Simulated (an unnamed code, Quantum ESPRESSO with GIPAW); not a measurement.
**Solid-state NMR of Li2O by GIPAW**

Aim: the magnetic shielding of every site in Li2O.

What was measured: 6Li isotropic shift 2.8 ppm, in “The Effect of Disorder on Endogenous MAS-DNP: Study of Silicate Glasses and Crystals” (Thomas et al., J. Phys. Chem. C (2023); PMC10009812), quoting earlier work. Shifts are on the scales named with the reference lines below.

Program: Quantum ESPRESSO with GIPAW 8.0dev (patched build). Level of theory: DFT, PBE, plane-wave PAW (pslibrary 1.0.0 recipes), scalar-relativistic, GIPAW; a patched development version of the program. Results are calculated unless marked as measured.

Most raw output is cut from this account.

### Step 1. The structure

Symmetry: Fm-3m, No. 225, cubic system. Conventional cell: a = 4.610 Å, b = 4.610 Å, c = 4.610 Å, α = 90.00°, β = 90.00°, γ = 90.00°. O has 8 Li at 2.00 Å nearest. Li has 4 O at 2.00 Å nearest. Farther neighbours and most contacts between anions are not listed.

The cell is an entry of the Crystallography Open Database.

### Step 2. The SCF step

The shielding is a linear response of the occupied states, which this run provides. It is converged far beyond what an energy needs, since the response uses the wavefunctions themselves. No empty states are asked for: the response is solved without them. The mesh has a spacing of 0.40 Å⁻¹ at most. The PAW files were made with ld1.x from the pslibrary 1.0.0 recipes, with GIPAW reconstruction switched on.

scf.in

```
&control
  calculation = 'scf'
  prefix = 'x'
  outdir = './tmp/'
  pseudo_dir = './'
/
&system
  ibrav = 0
  nat = 3
  ntyp = 2
  ecutwfc = 55
  ecutrho = 330
  nbnd = 6
/
&electrons
  conv_thr = 1.0d-10
  mixing_beta = 0.7
  electron_maxstep = 100
/
ATOMIC_SPECIES
  O 15.999 O.pbe-n-kjpaw_psl.1.0.0-gipaw.UPF
  Li 6.940 Li.pbe-sl-kjpaw_psl.1.0.0-gipaw.UPF
CELL_PARAMETERS angstrom
  0.00000000 2.30500000 2.30500000
  2.30500000 0.00000000 2.30500000
  2.30500000 2.30500000 0.00000000
ATOMIC_POSITIONS crystal
  O 0.00000000 0.00000000 0.00000000
  Li 0.75000000 0.75000000 0.75000000
  Li 0.25000000 0.25000000 0.25000000
K_POINTS automatic
  6 6 6 0 0 0
```

Launch:

```
$ mpirun -np 4 pw.x -nk 4 -in scf.in > scf.out
```

The job ended after 7.9 s (4 MPI ranks of Arm Neoverse V1, shared host; peak memory 0.25 GiB).

It converged in 53 cycles to an estimated accuracy of 1e-11 Ry, on 16 irreducible k-points.

### Step 3. Magnetic response

A uniform field breaks periodicity, so gipaw.x applies it as a wave of small q and takes the limit. It solves for the first-order states, builds the induced current and gets the field at each nucleus by Biot–Savart; the PAW spheres add what the smooth waves miss near the nuclei. pawproj makes the reconstruction use the PAW data sets' own projectors.

nmr.in

```
&inputgipaw
  job = 'nmr'
  prefix = 'x'
  tmp_dir = './tmp/'
  restart_mode = 'from_scratch'
  verbosity = 'low'
  q_gipaw = 0.01
  spline_ps = .true.
  conv_threshold = 1.0d-14
  use_nmr_macroscopic_shape = .false.
  pawproj(1) = .true.
  pawproj(2) = .true.
/
```

Launch:

```
$ mpirun -np 4 gipaw.x -in nmr.in > nmr.out
```

Elapsed: 24 s, on 4 MPI ranks; peak memory 0.2 GiB.

The f-sum rule is met to 0.0010 of 9.4 (0.01 %). Converged shieldings require that this miss be small, but a small miss does not prove them.

From the symmetric part of each tensor, with principal values σ11 ≤ σ22 ≤ σ33: σ_iso is their mean, the span is σ33 − σ11 and the skew 3(σ_iso − σ22)/span. (gipaw.x prints an anisotropy in another convention.)

| site | atom no. | atoms in cell | σ_iso (ppm) | span (ppm) | skew |
| --- | --- | --- | --- | --- | --- |
| O | 1 | 1 | 204.3 | 0.0 | - |
| Li | 2 | 2 | 77.58 | 0.00 | - |

The macroscopic shape term is switched off. For a spherical sample the valence susceptibility of this run would add about 6 ppm to every site, a rough estimate, since the susceptibility converges slowly and lacks part of the PAW terms. Differences within the crystal don't depend on it, but shieldings of different compounds can't be compared to better than a few ppm without it.

O and Li sit on cubic site symmetry, where the tensor must be isotropic.

How the isotropic values are made up (ppm). The core part is that of the free atom's core; bare is the current of the smooth valence states; the last two are what the PAW spheres add to the diamagnetic and the paramagnetic current:

| site | core | bare | reconstruction, dia | reconstruction, para |
| --- | --- | --- | --- | --- |
| O | 271.1 | 56.3 | 17.5 | -140.5 |
| Li | 0.0 | 11.7 | 69.1 | -3.2 |

The quadrupolar nuclei (7Li and 17O) sit on sites where the field gradient vanishes by symmetry, so they have no quadrupolar coupling.

### Step 4. Sites, surroundings and shifts

A shielding is counted from the bare nucleus and a shift from a reference compound, with the opposite sign. Here the reference is a mean over several measured solids, with the slope held at one.

To turn shieldings into shifts, lines fitted to measured solids are used. 7Li: δ = (88.36 − σ), zero at aqueous Li+, fitted to 4 measured values, from Li2S, LiBr, LiCl and LiF, with a scatter of 1.00 ppm r.m.s. (this compound left out), with σ taken with the shape term of a sphere (6.5 ppm here). Kinds of site that fitted badly were split off after the misses were seen, so the scatter is that of the points kept.

Covalently bonded atoms count as neighbours within 1.18 times the sum of their radii. Otherwise a cation's neighbours lie within 1.2 times its shortest bond (1.3 for large cations, each anion's radius taken off where they differ), and an anion's are the cations that count it.

| site | atom no. | atoms in cell | surroundings | bonds (Å) | δ_iso (ppm) |
| --- | --- | --- | --- | --- | --- |
| O | 1 | 1 | bound to Li8 | 1.996 | - |
| Li | 2 | 2 | LiO4 | 1.996 | 4.32 |

Simulated spectrum, 7Li fast MAS, 16.4 T (271.4 MHz), lines broadened by 0.5 ppm; rigid lattice, with dipolar and J couplings and satellite transitions left out: a single narrow line at 4.33 ppm.

### Step 5. Cost against result

Each row names what was changed: another mesh tests the sampling of the zone; the other centring of the mesh tests the sampling; another cell volume at fixed fractional coordinates shows the pull of bond length; another functional shows how far the paramagnetic term hangs on the exchange-correlation form.

Changes of σ_iso (ppm) against the run above (PBE, cutoffs 55 and 330 Ry, mesh 6×6×6, 2.1 min). Times are CPU times of pw.x and gipaw.x together, on 4 MPI ranks of Arm Neoverse V1, shared host; on a shared host they are rough. A run is marked as doubtful where the f-sum miss passes 0.015 electrons, or that much for each three atoms in larger cells (with Tl, Pb, Hg, Bi or Sn a third of that, or a mesh spacing over 0.26 Å⁻¹), or where the susceptibility is unphysically large.

| run | CPU time | f-sum miss | O | Li |
| --- | --- | --- | --- | --- |
| mesh 8×8×8 | 3.5 min | 3.0e-4 | +0.2 | +0.00 |
| mesh shifted | 3.7 min | 3.0e-4 | +0.3 | +0.00 |
| volume × 0.960 | 2 min | 0.0010 | +2.5 | -0.44 |
| revPBE | 2.2 min | 0.0012 | +7.1 | +0.56 |
| mesh 3×3×3 (marked) | 44 s | 0.11 | -29.5 | -0.26 |

The largest move is -29.5 ppm, on O, from mesh 3×3×3.

### Step 6. What goes wrong with a poor setting

One more run, with a slip of the kind that is easily made.

nmr.in: that of step 3 with these lines changed.

```diff
@@ -1,3 +1,3 @@
 &inputgipaw
-  job = 'nmr'
+  job = 'shielding'
   prefix = 'x'
```

The job ended after 0.84 s (4 MPI ranks; peak memory 0.19 GiB).

The program stopped with an error: Error in routine gipaw_main: wrong or undefined job in input. The fault: an unknown job. 

### Step 7. Calculated and measured

| quantity | site | measured | calculated | difference |
| --- | --- | --- | --- | --- |
| 6Li isotropic shift (ppm) | Li | 2.8 | 4.32 | +1.52 |

### Step 8. Summary of results

```json
{"7Li shift": "4.32 ppm", "17O shielding without shape term": "204.3 ppm"}
```

What this shows: 7Li has one site (LiO4), with isotropic shift 4.32 ppm. Verdict on the shifts: 7Li good, missed by 1.6 ppm at most, 1.5 times the scatter of its line. Going to mesh 8×8×8 changes no isotropic shielding by more than 0.25 ppm, so the main run is converged in that respect. A higher cutoff was not carried through on these files. The largest change with the functional is 7.1 ppm in absolute shielding; part of that drops out once each functional has its own reference line. This build of gipaw.x prints that it is not audited and that its numbers are no references by themselves. It also reports spline_ps as false although the input sets it; why was not traced. pw.x warned of eigenvalues not converged in some cycles of 6 ground-state runs, which then met the threshold.

[Logs are printed without paths, hosts, clocks, repeated set-up lines and the standing remarks that a program may print on its own settings, such as how far it seeks lower states.]

[Hosts, paths, dates, database ids (printed as entryN), source tags and the programs' standing remarks are cut or masked in the printed files.]

[Where no reference line passes its bar on scatter, no shift is given, so a measured shift of this compound may stand uncompared.]
